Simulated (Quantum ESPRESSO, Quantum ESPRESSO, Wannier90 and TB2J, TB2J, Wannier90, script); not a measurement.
# VPt3: a test of exchange couplings that could not be completed

Aim: exchange couplings of VPt3 from a Wannier model, and a test of them on the energies of other orders.

Method: PBE, plane waves, collinear spins, in Quantum ESPRESSO, Wannier90 and TB2J.

Most raw output is cut from this account.

## 1. The starting structure

The structure is cubic, space group Pm-3m (No. 221). Conventional cell: a = 3.870 Å, b = 3.870 Å, c = 3.870 Å, α = 90.00°, β = 90.00°, γ = 90.00°. Nearest to V lie 12 Pt at 2.74 Å. Nearest to Pt lie 4 V at 2.74 Å and 8 Pt at 2.74 Å. Farther neighbours are not listed.

The cell is taken from the Crystallography Open Database. 

## 2. Collinear state

Isotropic couplings come from the two spin channels of a collinear state, so this run has no spin–orbit coupling. It also sets the energy scale for the windows.

Starting order: parallel moments.

scf.in

```
&control
  calculation = 'scf', prefix = 'w', outdir = './tmp', pseudo_dir = './pseudo'
/
&system
  ibrav = 0, nat = 4, ntyp = 2
  ecutwfc = 63
  occupations = 'smearing', smearing = 'fd', degauss = 0.003675
  nbnd = 55
  nspin = 2
  starting_magnetization(1) = 0.173
  starting_magnetization(2) = 0.050
/
&electrons
  conv_thr = 1e-09, mixing_beta = 0.4, mixing_mode = 'plain', electron_maxstep = 100
/
CELL_PARAMETERS angstrom
 3.87000000 0.00000000 0.00000000
 0.00000000 3.87000000 0.00000000
 0.00000000 0.00000000 3.87000000
ATOMIC_SPECIES
 V 1.0 V.upf
 Pt 1.0 Pt.upf
ATOMIC_POSITIONS crystal
 V 0.00000000 0.00000000 0.00000000
 Pt 0.00000000 0.50000000 0.50000000
 Pt 0.50000000 0.00000000 0.50000000
 Pt 0.50000000 0.50000000 0.00000000
K_POINTS automatic
 5 5 5 0 0 0
```

The run is started by

```bash
$ OMP_NUM_THREADS=1 mpirun -n 4 pw.x -nk 4 -in scf.in > scf.out
```

Elapsed: 24 s, on 4 MPI ranks of Arm Neoverse V1, shared host.

Read from the output:

* Fermi energy: 22.82 eV
* magnetization: 1.32 μB
* absolute magnetization: 1.91 μB

Spin moment in the sphere by atom:

| atom | spin moment in the sphere (μB) |
| --- | --- |
| V1 | 1.47 |
| Pt2 | -0.09 |
| Pt3 | -0.09 |
| Pt4 | -0.09 |

The run ends ferromagnetic; some typed moments changed sign, turned or fell under 0.15 μB.

## 3. States on the Wannier mesh

This interface needs every point of a uniform mesh, without symmetry, and many empty states for the outer window.

nscf.in

```
&control
  calculation = 'nscf', prefix = 'w', outdir = './tmp', pseudo_dir = './pseudo', verbosity = 'low'
/
&system
  ibrav = 0, nat = 4, ntyp = 2
  ecutwfc = 63
  occupations = 'smearing', smearing = 'fd', degauss = 0.003675
  nbnd = 90
  nspin = 2
  starting_magnetization(1) = 0.173
  starting_magnetization(2) = 0.050
  nosym = .true., noinv = .true.
/
&electrons
  conv_thr = 1e-09, mixing_beta = 0.4, mixing_mode = 'plain', electron_maxstep = 100, diago_full_acc = .true.
/
CELL_PARAMETERS angstrom
 3.87000000 0.00000000 0.00000000
 0.00000000 3.87000000 0.00000000
 0.00000000 0.00000000 3.87000000
ATOMIC_SPECIES
 V 1.0 V.upf
 Pt 1.0 Pt.upf
ATOMIC_POSITIONS crystal
 V 0.00000000 0.00000000 0.00000000
 Pt 0.00000000 0.50000000 0.50000000
 Pt 0.50000000 0.00000000 0.50000000
 Pt 0.50000000 0.50000000 0.00000000
K_POINTS crystal
27
 0.0000000000 0.0000000000 0.0000000000 0.03703704
 0.0000000000 0.0000000000 0.3333333333 0.03703704
 0.0000000000 0.0000000000 0.6666666667 0.03703704
 ... (the rest of the uniform mesh)
```

The run is started by

```bash
$ OMP_NUM_THREADS=1 mpirun -n 4 pw.x -nk 4 -in nscf.in > nscf.out
```

Wall time 69 s (4 MPI ranks); 4.6 min of CPU time.

## 4. The interface to Wannier90, spin up

Overlaps and projections are written for Wannier90; the same call with spin_component = 'down' serves the other channel.

pw2wan.in

```
&inputpp
  outdir = './tmp', prefix = 'w', seedname = 'w_up'
  write_mmn = .true., write_amn = .true., spin_component = 'up'
/
```

The run is started by

```bash
$ OMP_NUM_THREADS=1 mpirun -n 4 pw2wannier90.x -in pw2wan.in > pw2wannier90_up.out
```

Run time: 12 s. Hardware: 4 MPI ranks.

## 5. Wannier90, spin up

The subspace is chosen for smoothness across the zone with the frozen states kept; with no localisation steps the functions are the projections of the trial orbitals on that subspace.

w_up.win

```
num_wann = 36
num_bands = 74
exclude_bands = 1-16
dis_win_max = 67.31
dis_froz_max = 24.82
dis_num_iter = 100
dis_conv_tol = 1e-7
dis_mix_ratio = 0.8
num_iter = 0
conv_tol = 1e-6
conv_window = 4
num_print_cycles = 50
guiding_centres = true
write_hr = true
write_xyz = true
begin projections
f=0.000000,0.000000,0.000000:s;p;d
f=0.000000,0.500000,0.500000:s;p;d
f=0.500000,0.000000,0.500000:s;p;d
f=0.500000,0.500000,0.000000:s;p;d
end projections
begin unit_cell_cart
ang
 3.87000000 0.00000000 0.00000000
 0.00000000 3.87000000 0.00000000
 0.00000000 0.00000000 3.87000000
end unit_cell_cart
begin atoms_frac
V 0.00000000 0.00000000 0.00000000
Pt 0.00000000 0.50000000 0.50000000
Pt 0.50000000 0.00000000 0.50000000
Pt 0.50000000 0.50000000 0.00000000
end atoms_frac
mp_grid = 3 3 3
begin kpoints
 0.0000000000 0.0000000000 0.0000000000
 0.0000000000 0.0000000000 0.3333333333
 0.0000000000 0.0000000000 0.6666666667
 ... (the rest of the uniform mesh)
end kpoints
```

The run is started by

```bash
$ OMP_NUM_THREADS=1 mpirun -n 4 wannier90.x w_up > wannier90_up.out
```

Read from the output:

```yaml
gauge_invariant_spread: 25.77 Å²
diagonal_spread: 0 Å²
off_diagonal_spread: 18.18 Å²
total_spread: 43.95 Å²
```

Interpolated by postw90 (geninterp) along a path through the zone, the model misses the run's bands near the Fermi energy by 55 meV r.m.s. (570 meV at most).

## 6. Wannier90, spin down

w_dn.win is the same file as w_up.win; the overlaps are those of the other spin channel.

The run is started by

```bash
$ OMP_NUM_THREADS=1 mpirun -n 4 wannier90.x w_dn > wannier90_dn.out
```

This step gave:

```
gauge-invariant spread : 26.23 Å²
diagonal spread        : 0 Å²
off-diagonal spread    : 18.54 Å²
total spread           : 44.77 Å²
```

Interpolated by postw90 (geninterp) along a path through the zone, the model misses the run's bands near the Fermi energy by 64 meV r.m.s. (589 meV at most).

## 7. Couplings by TB2J

The run is started by

```bash
$ OMP_NUM_THREADS=1 wann2J.py --posfile POSCAR --efermi 22.8178 --kmesh 7 7 7 --elements Pt V --prefix_up w_up --prefix_down w_dn --emin -11.4 --nz 60 --rcut 8 --np 1 --output_path TB2J_results > tb2j.out
```

The first shells as TB2J gives them (meV; mean, least and largest), not tested:

| pair | distance (Å) | pairs | mean | least | largest |
| --- | --- | --- | --- | --- | --- |
| Pt-V opposed | 2.737 | 24 | -0.297 | -0.297 | -0.296 |
| Pt-Pt | 2.737 | 24 | 0.00813 | 0.0081 | 0.0082 |
| V-V | 3.870 | 6 | 2.24 | 2.24 | 2.24 |
| Pt-Pt | 3.870 | 18 | 8.3e-4 | 6.0e-4 | 0.0013 |
| Pt-V opposed | 4.740 | 48 | -0.0458 | -0.0465 | -0.0447 |

## 8. Order ferro ++++

order.in

```
&control
  calculation = 'scf', prefix = 'w', outdir = './tmp', pseudo_dir = './pseudo'
/
&system
  ibrav = 0, nat = 4, ntyp = 2
  ecutwfc = 63
  occupations = 'smearing', smearing = 'fd', degauss = 0.003675
  nspin = 2
  starting_magnetization(1) = 0.173
  starting_magnetization(2) = 0.050
/
&electrons
  conv_thr = 1e-07, mixing_beta = 0.25, mixing_mode = 'local-TF', electron_maxstep = 100
/
CELL_PARAMETERS angstrom
 3.87000000 0.00000000 0.00000000
 0.00000000 3.87000000 0.00000000
 0.00000000 0.00000000 3.87000000
ATOMIC_SPECIES
 V 1.0 V.upf
 Pt 1.0 Pt.upf
ATOMIC_POSITIONS crystal
 V 0.00000000 0.00000000 0.00000000
 Pt 0.00000000 0.50000000 0.50000000
 Pt 0.50000000 0.00000000 0.50000000
 Pt 0.50000000 0.50000000 0.00000000
K_POINTS automatic
 8 8 8 0 0 0
```

The run is started by

```bash
$ OMP_NUM_THREADS=1 mpirun -n 4 pw.x -nk 4 -in order.in > order.out
```

Run time: 39 s. Hardware: 4 MPI ranks.

The run ends ferromagnetic, with a largest moment of 1.48 μB and 0.006 eV an atom from the first run.

## 9. Order antiferro q=(0,0,1/2) +−+−−++−

order.in

```
&control
  calculation = 'scf', prefix = 'w', outdir = './tmp', pseudo_dir = './pseudo'
/
&system
  ibrav = 0, nat = 8, ntyp = 4
  ecutwfc = 63
  occupations = 'smearing', smearing = 'fd', degauss = 0.003675
  nspin = 2
  starting_magnetization(1) = 0.173
  starting_magnetization(2) = -0.173
  starting_magnetization(3) = 0.050
  starting_magnetization(4) = -0.050
/
&electrons
  conv_thr = 1e-07, mixing_beta = 0.25, mixing_mode = 'local-TF', electron_maxstep = 100
/
CELL_PARAMETERS angstrom
 3.87000000 0.00000000 0.00000000
 0.00000000 3.87000000 0.00000000
 0.00000000 0.00000000 7.74000000
ATOMIC_SPECIES
 V1 1.0 V.upf
 V2 1.0 V.upf
 Pt1 1.0 Pt.upf
 Pt2 1.0 Pt.upf
ATOMIC_POSITIONS crystal
 V1 0.00000000 0.00000000 0.00000000
 V2 0.00000000 0.00000000 0.50000000
 Pt1 0.00000000 0.50000000 0.25000000
 Pt2 0.00000000 0.50000000 0.75000000
 Pt2 0.50000000 0.00000000 0.25000000
 Pt1 0.50000000 0.00000000 0.75000000
 Pt1 0.50000000 0.50000000 0.00000000
 Pt2 0.50000000 0.50000000 0.50000000
K_POINTS automatic
 8 8 4 0 0 0
```

The job ended after 5.2 min (4 MPI ranks).

The run ends antiferromagnetic, with a largest moment of 1.25 μB and 0.033 eV an atom from the first run.

## 10. Order antiferro q=(0,0,1/2) +−+−−+−+

order.in, as its differences from that of step 9:

```diff
@@ -32,4 +32,4 @@
  Pt1 0.50000000 0.00000000 0.75000000
- Pt1 0.50000000 0.50000000 0.00000000
- Pt2 0.50000000 0.50000000 0.50000000
+ Pt2 0.50000000 0.50000000 0.00000000
+ Pt1 0.50000000 0.50000000 0.50000000
 K_POINTS automatic
```

The job ended after 5.3 min (4 MPI ranks; 21 min of CPU time).

The run ends antiferromagnetic, with a largest moment of 1.25 μB and 0.033 eV an atom from the first run.

## 11. What came out

| Property | Result |
| --- | --- |
| test of the couplings | not completed |

In words: The Wannier model misses the run's bands near the Fermi energy by more than the limits of 50 meV r.m.s. or 400 meV, so its couplings aren't tested.

[Logs and program files are shortened in this print: banners, set-up blocks, solver, clock and traceback lines can be left out without a mark of their own.]

[Logs are printed without paths, hosts, clocks, repeated set-up lines and the standing remarks that a program may print on its own settings, such as how far it seeks lower states.]

[Hosts, paths, dates, database ids (printed as entryN), source tags and the programs' standing remarks are cut or masked in the printed files.]

[Where a cell is said to come from a database of computed structures, the database is the Materials Project.]

[Lattice constants of own cells that a recipe calls measured were typed without a cited source.]

[This study's Quantum ESPRESSO runs used version 7.5.]
